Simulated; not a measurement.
# From HSE06 to G0W0: Te2Mo (layers cut from the bulk crystal), part 2 of 2

Aim: the quasiparticle gap of Te2Mo (layers cut from the bulk crystal), starting from HSE06.

HSE06, then G0W0 on it, plane waves, PAW. Known limits of the many-body steps: not at the basis limit; coarse mesh for a sheet; no spin-orbit coupling.

So far. Step 2 (HSE06 levels on the mesh and at the corners of the zone): The gap is indirect, with the least direct gap 0.58 eV higher.

In doubt: masses and optical values from hybrid runs of this build are listed as unsure, which bears on the screening that GW takes from such a start.

## Step 3: One-shot GW

G0W0 replaces the xc potential by the self-energy, built once from these orbitals. Only a window of levels is corrected, while the sums run over the empty bands that the input names.

This step: G0W0 on HSE06, plane waves, PAW.

The input, input.yaml:

```yaml
crystal:
  lattice:
    - [3.4389077306, 0.0, 0.0]
    - [-1.7194538653, 2.978181456, 0.0]
    - [0.0, 0.0, 43.8]
  atoms:
    - { symbol: Te, position: [0.3333333333, 0.6666666667, 0.3824180727] }
    - { symbol: Mo, position: [0.6666666667, 0.3333333333, 0.4238418147] }
    - { symbol: Te, position: [0.3333333333, 0.6666666667, 0.4653490213] }
    - { symbol: Te, position: [0.6666666667, 0.3333333333, 0.5346509787] }
    - { symbol: Mo, position: [0.3333333333, 0.6666666667, 0.5761581853] }
    - { symbol: Te, position: [0.6666666667, 0.3333333333, 0.6175819273] }
  periodic: [true, true, false]
kpoints:
  mp_grid: { grid: [9, 9, 1] }
hamiltonian:
  xc: hse06
scf:
  occupations: { method: fixed }
gw:
  n_empty_bands: 473
  ecut_chi: 60
  qp_bands: [v2, c2]
  qp_kpoints: band_edges
  screening: { model: contour_deformation }
```

Run with:

```sh
$ dft run input.yaml --threads 32 --pin off --max-ram 129024MiB --backend cuda --events-out ev --progress --plain --runs-dir out --devices 1 --max-vram 157GiB  # rebuilt from the run's record
```

Numbers of over 12 decimals in the logs are rounded to 6 here.

The program printed:

```text
GPUs: using 1 of 1 available (devices: 1).
[...]
Crystal: 6 atoms, lattice volume = 448.586 Å³
Basis set: ecut = 420 eV, 8715 PW (Γ)
Bands: 56, of which v1, the nominal top of the filled ones, is band 46 counted from 1 (45 counted from 0)
Symmetry: 12 space group operations
[...]
k-points: 12 of 81
[...]
SCF iter   1: F=—  HF=-37833.142725 eV  |F-HF|=—  |Δ(HF+E_count)|=         —  Δρ=2.93e-3  dr2=1.17e-1  ethr=1.77e-3  ⟨swp⟩=13.2  Hψ=3069  notcnv=0
[...]
SCF iter   2: F=—  HF=-37833.383820 eV  |F-HF|=—  |Δ(HF+E_count)|=   2.41e-1  Δρ=5.75e-3  dr2=3.14e0  ethr=1.27e-4  ⟨swp⟩=5.9  Hψ=2004  notcnv=0  defer=3
[...]
SCF iter   6: F=-37833.151331 eV  HF=-37833.151344 eV  |F-HF|=1.26e-5  |Δ(HF+E_count)|=   1.33e-4  Δρ=1.07e-4  dr2=4.81e-5  ethr=1.15e-6  ⟨swp⟩=4.2  Hψ=1577  notcnv=0  defer=11
SCF 1 stopped early in 6 iterations: F = -37833.151331 eV  dr2 = 4.81e-5
[...]
Frozen-core exchange: fock
SCF iter   1: F=—  HF=-37855.008042 eV  |F-HF|=—  |Δ(HF+E_count)|=         —  Δρ=5.84e-3  dr2=3.43e-1  ethr=5.23e-7  ⟨swp⟩=11.8  Hψ=3714  notcnv=0
[...]
SCF iter   2: F=—  HF=-37855.194734 eV  |F-HF|=—  |Δ(HF+E_count)|=   1.87e-1  Δρ=1.02e-2  dr2=1.89e0  ethr=5.23e-7  ⟨swp⟩=7.2  Hψ=3455  notcnv=0  recentre
[...]
hybrid outer 1: dexx = +1.659e-2 eV, tail = 2.17e-4 eV
[...]
SCF 3 converged in 4 iterations: F = -37854.967481 eV  dr2 = 5.38e-9
[...]
E_smearing   = -0.000000  (= −TS)
  E_closure    = -0.000000  (closes the sum)
  Σ components = -37854.967481   (vs F -37854.967481, Δ=-5.82e-11)
--- Band table (eV; the first three rows and the last of 12) ---
[... rows of the band table ...]
  the weakly bound empty levels are not read free of the cell's end (exact_exchange)
  guard bands above this table: 6 of the run's 56 bands. The solve was not asked for them (output.publish_guard_bands: true or output.eigenvalues: true publishes all)
--- G₀W₀: contour deformation, 7 samples at zero and on the imaginary axis and 2 off it, 81 q-points, 473 empty bands' worth ---
  eigenvalues of the whole cell's RPA ε∞ on this k-mesh (on a slab, of 1 + 4πα/V) = 1.2752, 5.5265, 5.5265; static W/v taken at q = 0 is 0.344075
  gw.qp_kpoints: band_edges: 10 of 12 stored k-points solved, in 1 pass; an edge of the gap read off the rows below is read off those points alone
    valence top: of the k-points left out ik 5 came nearest to being solved in a further pass, in band 46 (counted from 1, as in the quasiparticle table): it holds the edge there only if its correction is more favourable than any solved in that band by at least 0.523 eV; those differ by 0.156 eV
    conduction bottom: of the k-points left out ik 2 came nearest to being solved in a further pass, in band 47 (counted from 1, as in the quasiparticle table): it holds the edge there only if its correction is more favourable than any solved in that band by at least 0.588 eV; those differ by 0.181 eV
    ik  band        ε_KS         Σx   Σc(E_QP)       V_xc       Z   E_QP_lin       E_QP  E_QP is
     0    45     -6.0135   -19.8239     1.0522   -19.2548  0.7497    -5.5341    -5.5304  root
     0    46     -4.8313   -18.0594     0.5987   -17.7553  0.7636    -4.5378    -4.5367  root
     0    47     -1.2596   -12.5705    -3.5960   -16.5289  0.7507    -0.8936    -0.8973  root
     0    48     -1.2596   -12.5705    -3.5960   -16.5289  0.7507    -0.8936    -0.8973  root
     1    45     -5.9738   -17.9256     1.1135   -17.1173  0.7519    -5.6704    -5.6686  root
     1    46     -4.9891   -17.7946     0.7361   -17.3367  0.7677    -4.7121    -4.7110  root
     1    47     -1.8861   -12.8108    -3.5805   -16.7808  0.7561    -1.4921    -1.4967  root
     1    48     -1.8036   -12.3803    -3.5664   -16.3331  0.7514    -1.4128    -1.4171  root
     3    45     -5.8376   -17.9101     1.1984   -17.0287  0.7551    -5.5224    -5.5206  root
     3    46     -5.6796   -18.1700     1.0927   -17.4171  0.7551    -5.3417    -5.3397  root
     3    47     -3.2443   -13.6679    -3.5525   -17.6590  0.7470    -2.8016    -2.8057  root
     3    48     -2.8983   -13.4607    -3.6701   -17.5506  0.7435    -2.4741    -2.4785  root
     4    45     -5.5271   -16.8042     1.1082   -15.9085  0.7704    -5.3154    -5.3146  root
     4    46     -5.2455   -17.1184     0.9862   -16.3744  0.7716    -5.0042    -5.0033  root
     4    47     -3.0122   -15.7895    -3.6867   -20.0194  0.7306    -2.4617    -2.4690  root
     4    48     -2.9255   -15.5804    -3.7143   -19.8215  0.7310    -2.3916    -2.3988  root
     6    45     -5.8762   -18.7017     1.1125   -17.9883  0.7402    -5.4801    -5.4771  root
     6    46     -5.7271   -18.7680     1.0540   -18.1124  0.7448    -5.3315    -5.3287  root
     6    47     -3.5777   -13.1261    -3.1626   -16.7151  0.7588    -3.1480    -3.1513  root
     6    48     -3.0856   -13.0945    -3.3858   -16.9043  0.7529    -2.6577    -2.6616  root
     7    45     -5.6183   -17.6241     0.9366   -16.9915  0.7510    -5.3158    -5.3142  root
     7    46     -5.4451   -17.8227     0.8995   -17.2380  0.7543    -5.1319    -5.1303  root
     7    47     -3.4188   -13.9293    -3.3829   -17.7739  0.7488    -2.9529    -2.9571  root
     7    48     -2.9600   -14.1309    -3.5435   -18.1323  0.7421    -2.4971    -2.5021  root
     8    45     -5.5217   -16.8676     0.8522   -16.2548  0.7562    -5.2833    -5.2824  root
     8    46     -5.2688   -17.3732     0.7685   -16.8825  0.7578    -4.9922    -4.9910  root
     8    47     -3.0344   -15.4063    -3.7093   -19.6324  0.7324    -2.5110    -2.5175  root
     8    48     -2.9151   -15.4835    -3.7789   -19.7729  0.7297    -2.3975    -2.4045  root
     9    45     -5.6863   -18.2320     0.8963   -17.7023  0.7408    -5.3221    -5.3197  root
     9    46     -5.5168   -18.3679     0.8511   -17.8869  0.7445    -5.1490    -5.1467  root
     9    47     -3.6840   -13.4598    -3.1593   -17.0623  0.7566    -3.2374    -3.2409  root
     9    48     -3.0454   -13.2767    -3.4101   -17.1109  0.7503    -2.6173    -2.6214  root
    10    45     -5.4925   -17.5650     0.6739   -17.2037  0.7441    -5.1814    -5.1798  root
    10    46     -5.2651   -17.9821     0.5720   -17.7520  0.7453    -4.9249    -4.9232  root
    10    47     -3.2798   -14.4546    -3.4824   -18.4126  0.7438    -2.7995    -2.8042  root
    10    48     -3.0056   -15.0893    -3.7214   -19.2984  0.7335    -2.5120    -2.5179  root
    11    45     -5.2990   -17.6334     0.5033   -17.4483  0.7436    -4.9823    -4.9808  root
    11    46     -5.0520   -18.1232     0.3817   -18.0961  0.7437    -4.6990    -4.6973  root
    11    47     -3.3304   -15.1784    -3.5641   -19.2496  0.7376    -2.8179    -2.8233  root
    11    48     -3.3304   -15.1784    -3.5641   -19.2496  0.7376    -2.8179    -2.8233  root
```

The job ended after 64 s (1 × NVIDIA GB200 with 32 threads of Arm Neoverse V2, shared host; peak memory 4.3 GiB; 3.7 min of CPU time).

Numbers from this step:

* bands summed: 519
* plane waves in the screening matrix: 463
* q-points in the mesh: 81
* G0W0 gap on the mesh: 1.296 eV
* k of the valence top: 0, 0, 0
* k of the conduction bottom: 0.2222, 0.2222, 0
* starting gap on the mesh: 1.147 eV
* Z at the valence top: 0.7636
* Z at the conduction bottom: 0.7566
* least direct G0W0 gap on the computed points: 1.874 eV

The gap on the mesh goes from 1.15 eV to 1.30 eV, a correction of +0.15 eV. Between the two edge states, bare exchange in place of the xc potential would open the gap by 3.91 eV, and correlation takes back 3.76 eV.

Limits: finite bands, cutoff and mesh; coarse mesh for a sheet; no spin-orbit coupling. v1 is the top filled band, c1 the lowest empty one. Levels before and after the correction, in eV, zero at the valence-band top of each column:

|  | conduction bottom | valence top |
| --- | --- | --- |
| HSE06 | 1.15 | 0.00 |
| G0W0 | 1.30 | 0.00 |

|  | level | occupation | energy (eV) |
| --- | --- | --- | --- |
| HSE06 | Γ v2 | 2 | -1.182 |
| HSE06 | Γ v1 | 2 | 0.000 |
| HSE06 | Γ c1-c2 | 0 | 3.572 |
| HSE06 | (0.222 0.222 0) v2 | 2 | -0.855 |
| HSE06 | (0.222 0.222 0) v1 | 2 | -0.685 |
| HSE06 | (0.222 0.222 0) c1 | 0 | 1.147 |
| HSE06 | (0.222 0.222 0) c2 | 0 | 1.786 |
| G0W0 | Γ v2 | 2 | -0.994 |
| G0W0 | Γ v1 | 2 | 0.000 |
| G0W0 | Γ c1-c2 | 0 | 3.639 |
| G0W0 | (0.222 0.222 0) v2 | 2 | -0.783 |
| G0W0 | (0.222 0.222 0) v1 | 2 | -0.610 |
| G0W0 | (0.222 0.222 0) c1 | 0 | 1.296 |
| G0W0 | (0.222 0.222 0) c2 | 0 | 1.915 |

How the two edges are built up, in eV (the quasiparticle level is the starting level plus Σx plus Σc less Vxc):

| run | edge | start | Σx | Σc | Vxc | Z | QP |
| --- | --- | --- | --- | --- | --- | --- | --- |
| G0W0 | valence top | -4.83 | -18.06 | 0.60 | -17.76 | 0.76 | -4.54 |
| G0W0 | conduction bottom | -3.68 | -13.46 | -3.16 | -17.06 | 0.76 | -3.24 |

For a hybrid start, Vxc holds its share of exact exchange.

## Step 4: Summary of results

```
HSE06 gap            : 1.15 eV, indirect
G0W0 gap on the mesh : 1.30 eV, from k = Γ to k = (0.222, 0.222, 0.000)
GW settings          : 9×9×1 mesh, 473 empty bands, screening to 60 eV
known limits         : not at the basis limit; coarse mesh for a sheet; no spin-orbit coupling
```

In words: The correction moves the gap on the mesh from 1.15 eV to 1.30 eV (+0.15 eV): the valence edge shifts by +0.29 eV and the conduction edge by +0.44 eV on the run's own scale; in a sheet such absolute shifts are far from their band limit. Z is 0.76 and 0.76 at the edges, as usual for well-defined quasiparticles. The GW step took 64 s, about 9.2 times the 6.9 s of the HSE06 step. Bands and cutoff are finite, so the gap is not at the basis limit. The miss can reach some tenths of an eV and take either sign; the mesh is an error of its own. The mesh in the plane is coarse for a sheet; gap and any exciton binding can still move on denser ones. The many-body steps are scalar-relativistic: spin-orbit coupling is not in them.

[Paths, hosts, dates, memory and timing lines, banners, echoed tables and standing remarks are left out of the program output.]

[Logs are printed without paths, hosts, clocks, repeated set-up lines and the standing remarks that a program may print on its own settings, such as how far it seeks lower states.]

[Runs of the session that timed out or met a known fault of the program may be left out.]

[Cells called generated may have been cut or substituted from an entry of the Crystallography Open Database or the Materials Project.]

[Hosts, paths, dates, database ids (printed as entryN), source tags and the programs' standing remarks are cut or masked in the printed files.]
